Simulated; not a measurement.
# Spin-orbit splitting of the valence-band top in zinc-blende CdTe and the change of its gap

CdTe absorbs light in thin-film solar cells and stops X-rays in detectors, and in both uses the gap matters. A calculation without spin-orbit coupling puts a threefold level at the top of the valence band, at Γ. Tellurium is heavy enough for the coupling to split this level visibly. If the twofold part of the split level is known, where does the fourfold part lie, and what happens to the gap? The first attempt below contains an error, which is found and corrected further on.

## From three states to six

The starting point is the spin-orbit term of the one-electron Hamiltonian,

$$H_{so}=\frac{\hbar}{4m^2c^2}\,(\nabla V\times\mathbf p)\cdot\boldsymbol\sigma .$$

The three states at the valence top are mainly Te p states and transform like $x, y, z$. With two spin directions they span six states. In the double group of the zinc-blende structure, whose point group is $T_d$, these separate into a fourfold level Γ₈ and a twofold level Γ₇, the counterparts of $j=3/2$ and $j=1/2$ in an atom.

The first approximation is to keep only these six states. Cubic symmetry then leaves a single free constant:

$$H=\lambda\,\mathbf l\cdot\mathbf s ,\qquad l=1,\quad s=\tfrac12 ,$$

with $\mathbf l$ and $\mathbf s$ in units of $\hbar$. The constant $\lambda$ is an effective one. Cd d states mixed into the triplet contribute with the opposite sign and reduce it.

For the twofold level,

$$\mathbf l\cdot\mathbf s=\tfrac12\left[j(j+1)-l(l+1)-s(s+1)\right]=\tfrac12\left[\tfrac34-2-\tfrac34\right]=-1 ,$$

so that $E_{1/2}=\varepsilon_t-\lambda$. The second approximation is that both calculations share one zero of energy, which requires the coupling to leave the electron density nearly unchanged.

| quantity | symbol | value | unit | origin |
| --- | --- | --- | --- | --- |
| threefold level at Γ without spin-orbit coupling, from the valence top of that calculation | $\varepsilon_t$ | 0 | eV | computed [1] |
| twofold level with spin-orbit coupling, same zero | $E_{1/2}$ | −0.6403 | eV | computed [2] |
| gap without spin-orbit coupling | $E_g^0$ | 1.650 | eV | computed [1] |

[1] Computed: unnamed code, DFT, HSE06, plane waves, PAW; PAW set soft_1.

[2] Computed: unnamed code, DFT, HSE06 with spin-orbit coupling, plane waves, PAW; PAW set soft_1.

The coupling constant follows from the two levels:

$$\lambda=\varepsilon_t-E_{1/2}=0-(-0.6403)\ \text{eV}=0.6403\ \text{eV}.$$

## The fourfold level, first attempt

The coupling drives the two levels apart. The twofold level has gone down by $\lambda$, so the fourfold level goes up by the same amount:

$$E_{3/2}=\varepsilon_t+\lambda=0+0.6403\ \text{eV}=0.6403\ \text{eV}.$$

## Adding up the shifts

The sum of the shifts of all six states must equal the trace of $H$. Each component of $\mathbf s$ has zero trace over the two spin directions, so the trace of $\lambda\,\mathbf l\cdot\mathbf s$ is zero. The shifts just found give

$$4\times(+\lambda)+2\times(-\lambda)=2\lambda\neq0 .$$

The value for the fourfold level is therefore wrong. The fault was to treat the splitting as symmetric, as it would be for two levels of equal degeneracy. Here four states go up and two go down, so each of the four may rise only half as far as each of the two falls. The formula for $\mathbf l\cdot\mathbf s$ says the same: for $j=3/2$ it gives $\tfrac12\left[\tfrac{15}{4}-2-\tfrac34\right]=+\tfrac12$.

## The corrected levels and the gap

$$E_{3/2}=\varepsilon_t+\frac{\lambda}{2}=0+\frac{0.6403}{2}\ \text{eV}=0.3201\ \text{eV}$$

$$\Delta=\frac{3\lambda}{2}=\frac{3\times0.6403}{2}\ \text{eV}=0.9605\ \text{eV}$$

The fourfold level is now the valence top. CdTe has a direct gap at Γ, and its conduction edge is s-like. A single real orbital has no mean orbital angular momentum, so this edge does not move in first order. The gap shrinks by the rise of the valence top alone:

$$-\delta E_g=\frac{\lambda}{2}=\frac{0.6403}{2}\ \text{eV}=0.3201\ \text{eV}$$

$$E_g^{SO}=E_g^0-\frac{\lambda}{2}=1.650\ \text{eV}-0.3201\ \text{eV}=1.330\ \text{eV}$$

As a share of the original gap, the lowering is

$$\frac{-\delta E_g}{E_g^0}=\frac{0.3201}{1.650}=19\ \% .$$

## What the comparison tests

| quantity | estimate | reference | unit | estimate less reference |
| --- | --- | --- | --- | --- |
| fourfold level, against the calculation with spin-orbit coupling | 0.3201 | 0.3035 (a) | eV | +0.017 |
| splitting | 0.9605 | 0.9438 (a) | eV | +0.017 (+1.8 %) |
| gap | 1.330 | 1.350 (a) | eV | −0.020 (−1.5 %) |

(a) Full calculation, as in [2].

The reference is the HSE06 calculation with spin-orbit coupling, the same one from which the twofold level was taken. About two thirds of the splitting was thus put in, and its small percentage error flatters the model. The real test is the position of the fourfold level, which the estimate puts 0.017 eV too high, between 5 and 6 % of its shift.

This miss means that the weighted centre of the six computed states has not stayed at zero. It lies lower by four sixths of 0.017 eV, or about 0.011 eV. A common displacement of the energy zero could do this, but it would carry the conduction edge down as well. The computed gap falls from 1.650 to 1.350 eV, slightly less than the valence top rises, so the conduction edge has gone up by a few meV. This argues against a displaced zero as the main cause. It also shows that the assumption of a fixed conduction edge is a good one, and that most of the error in the gap comes from the fourfold level.

Coupling to states outside the triplet can also move the centre. Suppose a p-like conduction triplet lies an energy $D$ higher and is coupled to the valence triplet by $\xi\,\mathbf l\cdot\mathbf s$. In second order it pushes the twofold level down by $\xi^2/D$ and the fourfold level by a quarter of that. The value of $\lambda$ read from the twofold level is then too large by $\xi^2/D$, and the predicted fourfold level is too high by

$$\frac12\frac{\xi^2}{D}+\frac14\frac{\xi^2}{D}=\frac34\frac{\xi^2}{D}.$$

The sign is right. But the repulsion is mutual: the centre of the upper triplet would have to rise by as much as that of the valence triplet falls. In the full calculation the centre of the upper triplet falls slightly instead, so repulsion between these two triplets alone does not explain the miss.

For CdTe at Γ, then, the two-to-one rule places the valence top and the gap within about 0.02 eV of the fuller calculation. It becomes less reliable as $\lambda$ grows towards the distance to other levels of the same symmetry. It does not carry over unchanged to points away from Γ or to a hexagonal crystal, where the three orbital states are already split before spin enters.

Measured cost of this study's runs, whether or not they are used above (SCF and bands, CdTe, 2 atoms, k-mesh 4×4×4, cutoff 420 eV), all on 1 × NVIDIA H100 80GB HBM3 (shared by up to 6 runs) with 3 threads of AMD EPYC 7R13 (Zen 3), shared host:

| level | wall time |
| --- | --- |
| HSE06 | 8.7 s |
| HSE06, spin-orbit | 23 s |

[Starting structures of one or more of these runs were taken from the Crystallography Open Database.]
